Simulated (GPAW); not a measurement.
**Li2O: accuracy against cost in an optics calculation**

Which mesh, basis and number of bands does the spectrum of Li2O need?

Main program and level: GPAW 26.7.0; DFT, PBE, plane-wave PAW (GPAW data sets), scalar-relativistic, RPA, optical limit.

**1. Starting point**

Symmetry: Fm-3m, No. 225, cubic system. The conventional cell has a = 4.610 Å, b = 4.610 Å, c = 4.610 Å, α = 90.00°, β = 90.00°, γ = 90.00°. O has 8 Li at 2.00 Å nearest. Nearest to Li lie 4 O at 2.00 Å. Farther neighbours and most contacts between anions are not listed.

**2. Ground state**

First the ground state: is it a metal or has it a gap?

gs.py

```python
from ase import Atoms
from ase.dft.bandgap import bandgap
from gpaw import GPAW, PW, FermiDirac

atoms = Atoms(['O', 'Li', 'Li'],
              cell=[[0.000000000000, 2.305000000000, 2.305000000000],
                    [2.305000000000, 0.000000000000, 2.305000000000],
                    [2.305000000000, 2.305000000000, 0.000000000000]],
              scaled_positions=[[0.000000000000, 0.000000000000, 0.000000000000],
                                [0.750000000000, 0.750000000000, 0.750000000000],
                                [0.250000000000, 0.250000000000, 0.250000000000]],
              pbc=[True, True, True])
atoms.calc = GPAW(mode=PW(500), xc='PBE', kpts={'size': (8, 8, 8), 'gamma': True},
                  occupations=FermiDirac(0.05), maxiter=150, txt='gs.txt')
print('energy (eV)', atoms.get_potential_energy())
print('Fermi level (eV)', atoms.calc.get_fermi_level())
print('valence electrons', atoms.calc.get_number_of_electrons())
print('gap (eV)', bandgap(atoms.calc, output=None)[0])
print('direct gap (eV)', bandgap(atoms.calc, direct=True, output=None)[0])
atoms.calc.write('gs.gpw')
```

On the command line:

```console
> OMP_NUM_THREADS=1 python gs.py
```

Numbers of over 12 decimals in the logs are rounded to 6 here.

The log of the run:

```text
__  _  _
 | _ |_)|_||  |
 |__||  | ||/\| - 26.7.0

Versions:
  Python: 3.12.14
  ASE:    3.29.0
  Numpy:  2.5.5
  Scipy:  1.18.1
  Libxc:  7.0.0

Input parameters:
  mode=PW(ecut=500.0),
  kpts=MonkhorstPack(size=(8, 8, 8), gamma=True),
  maxiter=150,
  occupations=Occupations(name='fermi-dirac', width=0.05, fixmagmom=False),
  xc=XC(name='PBE')

Diagonalizing LCAO Hamiltonian
Converting LCAO to pw mode

[...]
|          7 |        13.380 |     0.000 |
|          8 |        20.570 |     0.000 |

Gap: 4.962 eV
Transition (v -> c):
  (s=0, k=0, n=3, [0.00, 0.00, 0.00]) -> (s=0, k=24, n=4, [0.50, 0.50, 0.00])
Direct/indirect transitions are different
Direct gap: 5.262 eV
Transition at: (s=0, k=0, n=3, [0.00, 0.00, 0.00])

--- standard output ---
energy (eV) -13.998815
Fermi level (eV) 3.077134
valence electrons 8.0
gap (eV) 4.962204
direct gap (eV) 5.262434
[key lines of the parts left out:]
Converged in 8 steps
Free energy:     -13.998815
dipole moment: (-12.961718, -12.961718, -12.961718)  # |e|*Ang
```

Wall time 4 s (1 thread of Arm Neoverse V2, shared host); peak memory 0.13 GiB.

There is a gap, 4.96 eV on this mesh (points off the mesh can give less), so no carriers' term is needed.

**3. Bands for the response**

At the fixed density, many empty bands are solved on the mesh of the response, since the spectrum sums over them.

nscf.py

```python
from ase.dft.bandgap import bandgap
from gpaw import GPAW, FermiDirac

calc = GPAW('gs.gpw').fixed_density(kpts={'size': (13, 13, 13), 'gamma': True}, nbands=32, convergence={'bands': 26},
                                    occupations=FermiDirac(0.001), txt='nscf.txt')
print('gap (eV)', bandgap(calc, output=None)[0])
print('direct gap (eV)', bandgap(calc, direct=True, output=None)[0])
print('top band over the Fermi level (eV)', min(calc.get_eigenvalues(kpt=k)[25] for k in range(len(calc.get_ibz_k_points()))) - calc.get_fermi_level())
calc.write('full.gpw', mode='all')
```

On the command line:

```console
> OMP_NUM_THREADS=1 python nscf.py
```

The log of the run:

```text
Diagonalizing LCAO Hamiltonian
Converting LCAO to pw mode
convergence criteria:
- Maximum integral of absolute [eigenst]ate change: 4e-08 eV^2 / valence electron
maximum number of iterations: 150

SCF iterations
|iter     |      energy | eigst |  dens |
|iter:   1||             | +3.46 |       |
|iter:   2||             | +1.80 |       |
|iter:   3||             | -0.33 |       |
[...]
|iter:   7||             | -6.05 |       |
|iter:   8||             | -6.90 |       |
|iter:   9||             | -7.40c|       |
SCF steps: 9
  __  _  _
 | _ |_)|_||  |
 |__||  | ||/\| - 26.7.0

Versions:
  Python: 3.12.14
  ASE:    3.29.0
  Numpy:  2.5.5
  Scipy:  1.18.1
  Libxc:  7.0.0

Input parameters:
  mode=PW(ecut=500.0),
  convergence={'bands': 26},
  gpts=array([18, 18, 18]),
  kpts=MonkhorstPack(size=(13, 13, 13), gamma=True),
  maxiter=150,
  nbands=32,
  occupations=Occupations(name='fermi-dirac', width=0.001, fixmagmom=False),
  parallel={},
  xc=XC(name='PBE')

--- standard output ---
gap (eV) 5.011377
direct gap (eV) 5.262434
top band over the Fermi level (eV) 44.751691
```

The job ended after 28 s (1 thread; peak memory 0.17 GiB).

**4. Dielectric function, RPA**

Transitions between filled and empty bands, summed over the zone, give the optical response, so mesh, band count and broadening shape it.

The induced potential is part of this response.

df.py

```python
from gpaw.response.df import DielectricFunction

df = DielectricFunction('full.gpw', frequencies={'type': 'nonlinear', 'domega0': 0.03, 'omega2': 8},
                        ecut=60,
                        eta=0.15,
                        nbands=26,
                        txt='df.txt')
for direction in ['x']:
    df.get_dielectric_function(xc='RPA', direction=direction, filename=f'df_{direction}.csv')
```

On the command line:

```console
> OMP_NUM_THREADS=1 python df.py
```

The log of the run:

```text
Using integrator: PointIntegrator
NonLinearFrequencyDescriptor(from 0.000 to 69.634 eV, 505 points)
Nonperiodic BCs:  [False False False]
Using integrator: PointIntegrator
NonLinearFrequencyDescriptor(from 0.000 to 69.634 eV, 505 points)
Nonperiodic BCs:  [False False False]

Calculating chi0 body with:
    Ground state adapter containing:
    Number of spins: 1
    Number of kpoints: 2197
    Number of irreducible kpoints: 84
    Number of completely occupied states: 4
    Number of partially occupied states: 4

    Linear response parametrization:
    q_c: [0.0, 0.0, 0.0]
[...]
Calculating chi0 optical extensions with:
    Ground state adapter containing:
    Number of spins: 1
    Number of kpoints: 2197
    Number of irreducible kpoints: 84
    Number of completely occupied states: 4
    Number of partially occupied states: 4

    Linear response parametrization:
    Number of frequency points: 505
    Planewave cutoff: 60.0
    Number of bands: 26
    Number of planewaves: 27
    Broadening (eta): 0.15
Integrating chi0 head and wings.

Symmetries of q_c:
    Direct symmetries (Uq -> q): 48
    Indirect symmetries (TUq -> q): 0
In total 48 allowed symmetries.

84 groups of equivalent kpoints. 96.176604% reduction.

Integral kind: spectral function wings
```

Elapsed: 4 s, on 1 thread; peak memory 0.19 GiB.

Values under the direct gap are tails of Lorentzian lines. Im ε, E ∥ x against photon energy; read off at these points:

```tsv
photon energy (eV)	Im ε, E ∥ x
0.00	0
0.50	0.00302
1.00	0.00620
1.50	0.00972
2.00	0.0138
2.50	0.0189
3.00	0.0255
3.50	0.0347
4.00	0.0489
4.50	0.0747
5.00	0.146
5.50	0.575
6.00	1.03
6.50	2.04
7.00	3.33
7.27	3.80
7.50	3.21
8.00	3.24
8.50	3.28
8.64	3.55
9.00	2.47
9.50	0.840
10.00	0.420
10.50	0.754
11.00	1.98
11.50	2.03
12.00	1.96
12.50	1.93
13.00	2.74
13.17	2.90
13.50	2.57
14.00	2.58
14.50	1.86
```

The most distinct maxima of the Im ε, E ∥ x lie at 7.27, 8.64 and 13.17 eV, the highest at 7.27 eV. 

**5. K-mesh of the sum at mesh points**

A plain sum over mesh points converges slowly, because sharp features of the joint density of states are sampled at few places.

df.py: that of step 4 with these lines changed.

```diff
@@ -5,3 +5,3 @@
                         eta=0.15,
-                        nbands=26,
+                        nbands=19,
                         txt='df.txt')
```

Each run of this series follows a band step on its own mesh, and only the first axis is run.

```tsv
k-mesh of the sum at mesh points	electronic dielectric constant ε∞, mean over x, y and z (by symmetry where fewer were run)	against the last (%)	curve against the last (%)	time	memory (GiB)
5×5×5	2.688	+0.30	27.2	4.9 s	0.18
7×7×7	2.679	-0.04	11.9	7.1 s	0.18
9×9×9	2.679	-0.07	5.1	10 s	0.18
13×13×13	2.68	+0.00	0.0	32 s	0.19
```

The curve's departure is the area between Im ε of a run and of the last, over the area under the last, as far as both reach. Times are for 1 thread of Arm Neoverse V2, shared host, the bands' step included.

The Im ε has structure finer than the step of the table below, so its rows give means over 0.5 eV, whole bins alone (the curve runs from 0 to 15.0 eV). Peaks (eV: height): 5×5×5 6.60: 4.67, 7.67: 4.96, 8.58: 3.58, 11.25: 2.72, 12.67: 3.86, 13.60: 3.18, 14.59: 3.20; 9×9×9 7.50: 3.79, 8.58: 3.52, 11.56: 2.27, 13.43: 2.90; 13×13×13 7.27: 3.81, 8.64: 3.55, 13.17: 2.90.

The runs together. Im ε against photon energy; means over each step:

```tsv
photon energy (eV)	5×5×5	9×9×9	13×13×13
0.5	0.00310	0.00303	0.00303
1.0	0.00636	0.00622	0.00621
1.5	0.00999	0.00975	0.00975
2.0	0.0142	0.0139	0.0139
2.5	0.0195	0.0189	0.0189
3.0	0.0265	0.0256	0.0256
3.5	0.0367	0.0349	0.0349
4.0	0.0533	0.0494	0.0494
4.5	0.0899	0.0765	0.0761
5.0	0.328	0.169	0.160
5.5	0.449	0.538	0.543
6.0	0.677	0.981	1.000
6.5	3.49	2.06	2.05
7.0	1.96	3.30	3.35
7.5	3.74	3.46	3.33
8.0	2.96	3.10	3.21
8.5	3.17	3.20	3.23
9.0	2.79	2.49	2.43
9.5	1.00	0.927	0.920
10.0	0.330	0.436	0.445
10.5	0.505	0.852	0.801
11.0	2.12	1.82	1.86
11.5	1.68	2.03	1.98
12.0	1.80	1.80	1.91
12.5	2.86	2.08	2.00
13.0	2.22	2.61	2.72
13.5	2.58	2.71	2.60
14.0	1.94	2.42	2.45
14.5	2.52	1.94	1.89
```

Even the cheapest run, 5×5×5, lies within 1 % of the last. The curve still moves by 5 % between the last two runs.

**6. Number of bands**

Each empty band adds transitions at higher energy and a little to the static response.

df.py: that of step 5 with these lines changed.

```diff
@@ -5,3 +5,3 @@
                         eta=0.15,
-                        nbands=19,
+                        nbands=6,
                         txt='df.txt')
```

The other runs of the series differ from it in this setting alone.

```tsv
number of bands	electronic dielectric constant ε∞, mean over x, y and z (by symmetry where fewer were run)	against the last (%)	time	memory (GiB)
6 bands	2.215	-17.36	30 s	0.18
7 bands	2.369	-11.62	30 s	0.18
11 bands	2.644	-1.36	30 s	0.18
17 bands	2.677	-0.13	31 s	0.18
26 bands	2.68	+0.00	32 s	0.19
```

Times are for 1 thread of Arm Neoverse V2, shared host, the bands' step included.

The runs together. Table of Im ε by photon energy; read off at these points:

```tsv
photon energy (eV)	6 bands	11 bands	26 bands
0.00	0	0	0
0.25	0.00141	0.00152	0.00150
0.50	0.00283	0.00305	0.00302
0.75	0.00430	0.00462	0.00458
1.00	0.00582	0.00626	0.00620
1.25	0.00743	0.00798	0.00790
1.50	0.00916	0.00981	0.00972
1.75	0.0110	0.0118	0.0117
2.00	0.0131	0.0139	0.0138
2.25	0.0153	0.0163	0.0162
2.50	0.0179	0.0190	0.0189
2.75	0.0209	0.0221	0.0219
3.00	0.0243	0.0257	0.0255
3.25	0.0284	0.0299	0.0296
3.50	0.0333	0.0349	0.0347
3.75	0.0395	0.0412	0.0409
4.00	0.0473	0.0492	0.0489
4.25	0.0578	0.0598	0.0596
4.50	0.0727	0.0750	0.0747
4.75	0.0962	0.0988	0.0985
5.00	0.142	0.146	0.146
5.25	0.272	0.278	0.279
5.50	0.561	0.573	0.575
5.75	0.731	0.744	0.747
```

From 17 bands on, the result stays within 1 % of the last run, at 97 % of its time.

**7. Local-field cutoff**

This series holds local fields. The dielectric matrix grows with this cutoff, and its cost grows faster.

df.py

```python
from gpaw.response.df import DielectricFunction

df = DielectricFunction('full.gpw', frequencies={'type': 'nonlinear', 'domega0': 0.03, 'omega2': 8},
                        ecut=10,
                        eta=0.15,
                        nbands=26,
                        txt='df.txt')
for direction in ['x']:
    df.get_dielectric_function(xc='RPA', direction=direction, filename=f'df_{direction}.csv')
```

The other runs of the series differ from it in this setting alone.

```tsv
local-field cutoff	electronic dielectric constant ε∞, mean over x, y and z (by symmetry where fewer were run)	against the last (%)	main peak (eV)	curve against the last (%)	time	memory (GiB)
10 eV	2.891	+9.34	7.22	19.3	32 s	0.17
20 eV	2.891	+9.34	7.22	19.3	32 s	0.17
40 eV	2.687	+1.60	7.23	5.7	32 s	0.17
60 eV	2.68	+1.37	7.24	4.5	32 s	0.19
100 eV	2.656	+0.44	7.26	1.2	32 s	0.25
150 eV	2.644	+0.00	7.26	0.0	34 s	0.46
```

Times are for 1 thread of Arm Neoverse V2, shared host, the bands' step included.

The Im ε has structure finer than the step of the table below, so its rows give means over 0.5 eV, whole bins alone (the curve runs from 0 to 15.0 eV). Peaks (eV: height): 10 eV 7.21: 4.52, 13.08: 3.80; 60 eV 7.27: 3.81, 8.64: 3.55, 13.17: 2.90; 150 eV 7.27: 3.63, 8.64: 3.60, 13.17: 2.99.

The runs together. The Im ε by photon energy; means over each step:

```tsv
photon energy (eV)	10 eV	60 eV	150 eV
0.5	0.00348	0.00303	0.00287
1.0	0.00714	0.00621	0.00589
1.5	0.0112	0.00975	0.00923
2.0	0.0159	0.0139	0.0131
2.5	0.0218	0.0189	0.0179
3.0	0.0294	0.0256	0.0240
3.5	0.0402	0.0349	0.0326
4.0	0.0568	0.0494	0.0458
4.5	0.0873	0.0761	0.0698
5.0	0.181	0.160	0.143
5.5	0.600	0.543	0.468
6.0	1.13	1.000	0.855
6.5	2.51	2.05	1.79
7.0	4.09	3.35	3.08
7.5	3.85	3.33	3.24
8.0	3.65	3.21	3.21
8.5	3.52	3.23	3.27
9.0	2.26	2.43	2.47
9.5	0.828	0.920	0.931
10.0	0.462	0.445	0.430
10.5	0.939	0.801	0.710
11.0	2.21	1.86	1.69
11.5	2.33	1.98	1.97
12.0	2.42	1.91	2.05
12.5	2.88	2.00	2.12
13.0	3.67	2.72	2.82
13.5	3.00	2.60	2.65
14.0	2.54	2.45	2.48
14.5	1.86	1.89	1.91
```

From 100 eV on, the result stays within 1 % of the last run, at 94 % of its time. The whole curve is within 5 % from 60 eV on. The first 2 runs hold no local fields at all, since the cutoff lies under the shortest reciprocal vector.

**8. Results**

| Item | Value |
| --- | --- |
| k-mesh of the sum at mesh points | 5×5×5 (2.688, 4.9 s) |
| number of bands | 17 bands (2.677, 31 s) |
| local-field cutoff | 100 eV (2.656, 32 s) |

**Reading.** Settings that hold the static response within 1 %: number of bands: 17 bands; local-field cutoff: 100 eV; k-mesh of the sum at mesh points: 5×5×5. The static response is most sensitive to the number of bands, where the cheapest run is off by 17.4 %. For the whole curve within 5 %: local-field cutoff: 60 eV. Converging each setting alone doesn't prove that they hold together. Convergence concerns the numerics only. Excitons and phonon-assisted transitions are missing; PBE gaps are as a rule too small, which pulls the onset down and ε∞ up. The sum runs over mesh points, so small or evenly spaced maxima can still be ripples of the mesh. In this version of GPAW the matrix elements of the optical limit are incomplete, which can lower ε − 1 by up to a tenth where first-row anions or d states rule, and shift it by more in d metals.

[Machine, clock and banner lines and Python warnings are left out of the logs.]

[Logs are printed without paths, hosts, clocks, repeated set-up lines and the standing remarks that a program may print on its own settings, such as how far it seeks lower states.]

[Hosts, paths, dates, database ids (printed as entryN), source tags and the programs' standing remarks are cut or masked in the printed files.]
